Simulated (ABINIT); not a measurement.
Planning a run of ABINIT 10.8.3 on Te2W (P6_3/mmc). The input:

```
acell 3*1.0 Angstrom
rprim 
  3.561546647824 -0.000000000006 0.000000000000
  -1.780773323907 3.084389873782 0.000000000000
  0.000000000000 0.000000000000 14.847225700000
ntypat 2
znucl 52 74
natom 6
typat 1 1 1 1 2 2
xred 
  0.333333333333 0.666666666667 0.870815100000
  0.666666666667 0.333333333333 0.129184900000
  0.666666666667 0.333333333333 0.370815100000
  0.333333333333 0.666666666667 0.629184900000
  0.333333333333 0.666666666667 0.250000000000
  0.666666666667 0.333333333333 0.750000000000
pp_dirpath "pseudos"
pseudos "Te.upf, W.upf"
ecut 58
ngkpt 3 3 1
nshiftk 1
shiftk 0 0 0
kptopt 1
chksymbreak 0
istwfk *1
occopt 1
irdwfk 1
optdriver 3
nband 155
ecuteps 3.2
inclvkb 2
awtr 1
symchi 1
gwcalctyp 27
nfreqre 1
nfreqim 0
irdqps 1
nqptdm 2
qptdm 
  0.3333333333 0.0000000000 0.0000000000
  0.3333333333 0.3333333333 0.0000000000
indata_prefix "in"
outdata_prefix "out"
tmpdata_prefix "tmp"
```

```sh
OMP_NUM_THREADS=1 mpirun -n 4 abinit run.abi > log; mrgscr < mrgscr.stdin
```

**Question.** How long will it take on 4 MPI ranks of Arm Neoverse V1, shared host, and how much memory?

It took 28 s; on shared hardware allow 14 s to 56 s. Peak host memory was 2.4 GiB.

[Paths, hosts, dates, memory and timing lines, banners, echoed tables and standing remarks are left out of the program output.]

[Logs are printed without paths, hosts, clocks, repeated set-up lines and the standing remarks that a program may print on its own settings, such as how far it seeks lower states.]

[Runs of the session that timed out or met a known fault of the program may be left out.]

[Hosts, paths, dates, database ids (printed as entryN), source tags and the programs' standing remarks are cut or masked in the printed files.]

[G0W0 gaps are taken among the corrected bands and points alone; a level outside them can change the order at an edge.]

[Where the unnamed code stands beside ABINIT at settings called matched, ABINIT's density can come from a denser mesh and the files from another edition; pairs whose starting gaps differed by over 0.03 eV were left out, so agreement reads better than it is.]
